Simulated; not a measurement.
# Charge state +1 of Se_O in ZnO (P6_3mc), part 2 of 2

Wanted: the geometry of Se_O at charge +1 in ZnO (P6_3mc), and the states that it brings. We take a cell of 72 host atoms with 1 O taken out and 1 Se put in.

Plane-wave PAW DFT, r2SCAN; relaxation and single points of a defect supercell at fixed charge in a uniform background.

So far: Set-up; Geometry, r2SCAN.

## Step 3: Levels and charges at this geometry

Level of this step: plane-wave PAW DFT, r2SCAN; single point of a charged defect supercell on the structure relaxed with r2SCAN; PAW set soft_1.

The relaxed structure is kept and the sampling changed to a 2×2×2 shifted mesh. This run also reports how far each state near the gap is spread, and the spin density at the nuclei.

The sampling is now a 2×2×2 shifted mesh.

File qp1_M1.point/input.yaml:

```yaml
crystal:
  checkpoint: "../qp1_M1.relax.run"
  host: checkpoint
total_charge: 1
basis:
  ecutwfc: 500
  xc_grid: 2
hamiltonian:
  xc: r2scan
  pseudopotentials: { kind: paw, paw: { folder: soft_1 } }
kpoints:
  mp_grid: { grid: [2, 2, 2], shift: [0.5, 0.5, 0.5] }
magnetization:
  spin_polarized: true
  initial_magnetization: 1
  spin_locking: { lock_magnetization: hard }
scf:
  occupations: { method: fermi_dirac, width: 0.01 }
  max_iter: 60
output:
  forces: true
  eigenvalues: true
  charged_corrections:
    epsilon: [5.3, 5.3, 5.34]
    static_epsilon: [10.07, 10.07, 10.93]
    defect_position: [0.555556, 0.444444, 0.439946]
  eigenstates: { localisation: true }
  populations: true
  efg: {}
checkpoint:
  read: "../qp1_M1.relax.run"
  write: "../qp1_M1.point.run"
  compress: false
  write_wavefunctions: false
  write_every: 100000
```

Command:

```sh
$ dft run input.yaml --threads 4 --pin off --max-ram 15073MiB --backend cpu --events-out ev --progress --plain --runs-dir out
```

Numbers of over 12 decimals in the logs are rounded to 6 here.

Output:

```text
[...]
crystal.checkpoint: the structure is that of <dir>, a `relax` run, at its step 6: its result, under r2scan at a charge of 1 e; 72 atoms read, 0 with a starting moment; crystal.structure_sha256 for this input is
[...]
Crystal: 72 atoms, lattice volume = 850.248 Å³
Basis set: ecut = 500 eV, 21561 PW (Γ), exchange–correlation on 144×144×160 points (8 copies of the dense FFT grid, shifted against one another)
Bands: 401, of which v1, the nominal top of the filled ones, is band 329 counted from 1 (328 counted from 0)
Symmetry: 1 space group operations
[...]
k-points: 4 of 8 (time reversal used)
[...]
Stability of the state it starts from, as read at its close in the collinear treatment: not read, because the mixer in use, unlike msr1, does not test its closes by its own steps (another_mixer); its run was given moments
Starting moments: Σ|m| = 1 μB on 72 of 72 sites; this step starts from the density that it was given
[...]
SCF iter   1: F=—  HF=-145133.896799 eV  |F-HF|=—  |Δ(HF+E_count)|=         —  Δρ=3.03e-3 (↑6.52e-4 ↓3.03e-3)  dr2=1.17e-1  dr2_τ=1.12e-3  dr2_m=2.02e-2  M=1.000 μB ∫|m|=1.186 μB  β_m=1.20  ethr=1.74e-5  ⟨swp⟩=4.5  Hψ=19388  notcnv=0
[...]
spin=Collinear: Kerker preconditioning applied to the charge; magnetization (m = ρ↑ − ρ↓) channel mixes plain (no charge-response kernel on spin).
SCF iter   2: F=—  HF=-145133.911880 eV  |F-HF|=—  |Δ(HF+E_count)|=   1.51e-2  Δρ=1.65e-3 (↑1.00e-3 ↓1.65e-3)  dr2=1.17e-1  dr2_τ=1.64e-4  dr2_m=1.36e-3  M=1.000 μB ∫|m|=1.179 μB  β_m=1.20  ethr=1.74e-5  ⟨swp⟩=3.4  Hψ=6548  notcnv=0  κ⁻¹=1.0e0(r=1)
[...]
SCF iter  22: F=-145133.896728 eV  HF=-145133.896728 eV  |F-HF|=1.10e-8  |Δ(HF+E_count)|=   3.75e-9  Δρ=7.48e-7 (↑7.48e-7 ↓6.58e-7)  dr2=2.27e-8  dr2_τ=6.54e-11  dr2_m=2.47e-10  M=1.000 μB ∫|m|=1.184 μB  ethr=6.31e-12  ⟨swp⟩=3.0  Hψ=8489  notcnv=0
SCF 1 converged in 22 iterations: F = -145133.896728 eV  dr2 = 2.27e-8
[...]
this state was not tested for a lower state beside it, because the mixer in use, unlike msr1, does not test its closes by its own steps (another_mixer; see scf.mixing.algorithm and scf.lower_state_search)
SCF converged after 22 iterations
Magnetization: 1.0000 μB (329.0000 up, 328.0000 down)
Absolute magnetization: 1.1859 μB (∫|ρ↑−ρ↓|, with the PAW one-centre terms)
[...]
Per-site moments (μB) at R_I (Å): [(0.00425399, 0.810477), (0.00201365, 0.809863), (0.051544, 0.798696), [... 69 left out ...]
Free energy (F): -145133.896728 eV
[...]
Internal energy: -145133.891232 eV  (E = F + TS)
E sigma→0 (E₀):  -145133.893980 eV
Entropy (-TS):   -0.005496 eV (-0.076 meV/atom)
Fermi energy:    7.148832 (↑ 8.186805, ↓ 7.148271) eV
[...]
--- Forces (eV/Å), atoms counted from 1 ---
  atom   1  Zn    -0.00965956     0.01122276    -0.06947690
  atom   2  Zn    -0.00764799     0.02287572     0.00202847
  [... 8 atoms left out ...]
  atom  11  O     -0.10588114    -0.07878986    -0.01609038
  [... 15 atoms left out ...]
  atom  27  O     -0.02151999    -0.06619803    -0.00939379
  [... 2 atoms left out ...]
  atom  30  Zn     0.13837616     0.03462303     0.01648841
  [... 2 atoms left out ...]
  atom  33  Zn    -0.06247005     0.02819323     0.02003453
  [... 1 atom left out ...]
  atom  35  Se     0.00452629    -0.00315712     0.02001369
  [... 1 atom left out ...]
  atom  37  Zn    -0.05382308     0.03394063    -0.02551101
  atom  38  Zn     0.08499504    -0.04335897    -0.08032301
  [... 4 atoms left out ...]
  atom  43  O      0.01133674     0.12528876    -0.00566873
  [... 15 atoms left out ...]
  atom  59  O      0.05295342     0.05049506     0.00334919
  [... 2 atoms left out ...]
  atom  62  Zn     0.03682226    -0.13845523     0.02694552
  [... 10 atoms left out ...]
  max |Σ_I F_I| component: 1.45e-2 eV/Å
--- PAW observables at the nuclei: V_zz in 10²¹ V/m², potentials from the cell's mean, atoms counted from 1 ---
  [... 20 lines on atoms farther from the defect left out ...]
  atom  11  O  V_zz =    +1.722028   η = 0.1785   by run symmetry: allowed
            electrostatic potential = -624.050278 V   contact ρ = 2155.577461 e/Å³   contact ρ_s (e/Å³): all electrons +0.062713, valence +0.147882
  [... 30 lines on atoms farther from the defect left out ...]
  atom  27  O  V_zz =    +1.547392   η = 0.1568   by run symmetry: allowed
[...]
atom  30  Zn V_zz =    +5.949755   η = 0.1418   by run symmetry: allowed
[...]
atom  33  Zn V_zz =    +5.500513   η = 0.0689   by run symmetry: allowed
[...]
atom  35  Se V_zz =    -7.928153   η = 0.0620   by run symmetry: allowed
[...]
atom  37  Zn V_zz =    +1.260287   η = 0.1991   by run symmetry: allowed
[...]
atom  38  Zn V_zz =    +6.937507   η = 0.1529   by run symmetry: allowed
[...]
atom  43  O  V_zz =    +1.742764   η = 0.1889   by run symmetry: allowed
[...]
atom  59  O  V_zz =    +1.550851   η = 0.1612   by run symmetry: allowed
[...]
atom  62  Zn V_zz =    +5.928610   η = 0.1286   by run symmetry: allowed
[...]
F Makov-Payne    = n/a  (the rows are of the electrons' constant alone; dft place-levels tells what screens the charge)
[...]
--- Band table (eV; the first three rows and the last of 8) ---
[...]
[... further k-points left out ...]
--- Löwdin populations: 72 sites ---
  site symbol       q [e]    m [muB]
     0     Zn     10.5072     0.0018
     1     Zn     10.5113     0.0010
  [... 8 atoms left out ...]
    10      O      7.2888     0.0500
  [... 15 atoms left out ...]
    26      O      7.2895     0.0491
  [... 2 atoms left out ...]
    29     Zn     10.5401     0.0096
  [... 2 atoms left out ...]
    32     Zn     10.5390     0.0040
  [... 1 atom left out ...]
    34     Se     16.9836     0.2682
  [... 1 atom left out ...]
    36     Zn     10.5128     0.0014
    37     Zn     10.5371     0.0101
  [... 4 atoms left out ...]
    42      O      7.2887     0.0501
  [... 15 atoms left out ...]
    58      O      7.2894     0.0492
  [... 2 atoms left out ...]
    61     Zn     10.5402     0.0096
  [... 10 atoms left out ...]
  spilling = 0.008983 (of n_electrons = 657.000000)
```

The job ended after 13 min (4 threads of Arm Neoverse V1, shared host; peak memory 8.4 GiB; 51 min of CPU time).

Under r2SCAN at a 2×2×2 shifted mesh the largest force component on this structure is 0.15 eV/Å, so it isn't at rest in these settings.

From eigenstates.tsv, first k-point; energies on the run's zero. The participation number counts the atoms that a state is spread over, of 72; bands count from 0.

```csv
spin,band,energy (eV),occupation,participation,largest share on,share
down,322,6.730,1.00,54.2,O44,0.04
down,323,6.740,1.00,49.7,O63,0.04
down,324,6.821,1.00,56.4,O51,0.03
down,325,6.902,1.00,47.8,Se35,0.06
down,326,6.913,1.00,21.0,Se35,0.18
down,327,7.047,1.00,16.1,Se35,0.20
down,328,7.160,0.24,13.2,Se35,0.22
down,329,9.874,0.00,70.8,O24,0.02
down,330,10.706,0.00,59.5,O48,0.03
down,331,10.792,0.00,58.2,Zn37,0.03
down,332,11.041,0.00,67.8,Zn18,0.02
up,323,6.719,1.00,46.5,O44,0.04
up,324,6.778,1.00,56.0,Se35,0.05
up,325,6.825,1.00,36.3,Se35,0.10
up,326,6.848,1.00,39.8,Se35,0.09
up,327,6.991,1.00,19.4,Se35,0.17
up,328,7.021,1.00,31.4,Se35,0.12
up,329,9.855,0.00,70.8,O24,0.02
up,330,10.688,0.00,59.4,Zn29,0.03
up,331,10.774,0.00,58.3,Zn37,0.03
up,332,11.026,0.00,67.9,Zn18,0.02
up,333,11.599,0.00,58.1,O52,0.03
```

Löwdin populations of the atoms near the centre, and their excess over far atoms of the same element, which can also hold differences between inequivalent host sites (the log counts sites from 0):

```csv
atom,distance from the centre (Å),electrons,excess
Se35,0.06,16.984,-
Zn30,2.30,10.540,0.029
Zn62,2.31,10.540,0.029
Zn38,2.34,10.537,0.026
Zn33,2.42,10.539,0.028
Zn37,3.20,10.513,0.002
O27,3.27,7.289,-0.019
O59,3.27,7.289,-0.019
```

The largest moments in the atoms' spheres: Se35 0.13, O3 0.05, O67 0.05, O43 0.04, O11 0.04, O59 0.04 μB.

Isotropic hyperfine couplings from the contact spin densities (Fermi contact term with core polarisation, no dipolar part), the largest:

```csv
atom,isotope,distance from the centre (Å),contact spin density (e/Å³),A (MHz)
Se35,77Se,0.06,0.422,53.6
Zn62,67Zn,2.31,-0.393,-16.3
Zn30,67Zn,2.30,-0.393,-16.3
Zn38,67Zn,2.34,-0.393,-16.3
Zn22,67Zn,4.99,-0.272,-11.3
Zn33,67Zn,2.42,-0.250,-10.4
Zn14,67Zn,4.98,-0.205,-8.5
Zn46,67Zn,4.98,-0.205,-8.5
O3,17O,3.30,0.0658,-5.9
O67,17O,3.30,0.0656,-5.9
```

From the caveats of place-levels on the r2SCAN run of this state at a 2×2×2 shifted mesh, each cut to its opening words:

- charge +1 (1 μB): it parts from the run at its places by a charge that spreads by about 2 Å along one vector (1.5 Å or more is wide), by its potential at epsilon [5.3, 5.3, [...]
- charge +1 (1 μB): a band-filling correction moves a carrier to the host's band edge, which changes its energy by -0.083 eV
- charge +1 (1 μB): its displacements don't fall off away from the defect: farther atoms stand 0.032 Å off the host's places
- charge +1 (1 μB): flagged: stability check not made

## Step 4: Summary of results

| Item | Value |
| --- | --- |
| charge | +1 |
| total moment | 1.00 μB, locked in the input |
| energy gained in the first finished relaxation of this state as set up | 5.98 eV, from the randomly displaced start |
| largest displacement from the ideal sites | 0.44 Å |
| neighbours of Se35 | Zn 2.33, Zn 2.33, Zn 2.34, Zn 2.36, Zn 3.25, O 3.26, O 3.26, O 3.26, O 3.29, O 3.29, O 3.30, O 3.30, O 3.30, O 3.30 Å |
| move of Se35 off its site | 0.06 Å |
| states at the filling edge | filled in part |
| largest moment in an atom's sphere | 0.13 μB on Se35 |

**Reading.** At charge +1 the cell relaxes by 5.98 eV from its start (a figure that depends in part on that start) in its first finished relaxation; after the last one (r2SCAN) atoms stand up to 0.44 Å from the ideal sites. place-levels (r2SCAN) holds charge +1 at 1 μB, and puts (+1/0) at 0.00 eV (with band filling) above the valence top, with a gap of 1.23 eV. The energy fell by 5.978 eV from the randomly displaced start; against the sites as typed, Zn33 ends farthest off, by 0.44 Å, once the mean shift is taken out. Against a neutral run at the same places, place-levels reads the difference in charge as wide (1.97 Å where it is widest against the cell, wide from 1.46 Å); the carrier so read can be that of either run. Under r2SCAN at a 2×2×2 shifted mesh, some levels at the filling edge are filled in part, under a smearing of 0.01 eV. Under r2SCAN at a 2×2×2 shifted mesh, the place-levels run that reads this state adds a band-filling term of -0.08 eV, which it does where it finds carriers beyond a band edge of the host. Under r2SCAN the spin or a carrier reads as spread out; as far as it is, those hyperfine couplings shrink as the cell grows and aren't those of a centre alone. Keep in mind: r2SCAN makes the gap too small and tends to spread out bound carriers; force components of up to 0.15 eV/Å remain in a run at the final settings.

[Logs are printed without paths, hosts, clocks, repeated set-up lines and the standing remarks that a program may print on its own settings, such as how far it seeks lower states.]

[Hosts, paths, dates, database ids (printed as entryN), source tags and the programs' standing remarks are cut or masked in the printed files.]

[A defect's name tells the site on which it was built; relaxed atoms can leave that site.]

[For some hosts the program warned that the k-mesh of the response run may be too coarse for force constants and the static dielectric constant; such warnings are not shown here.]
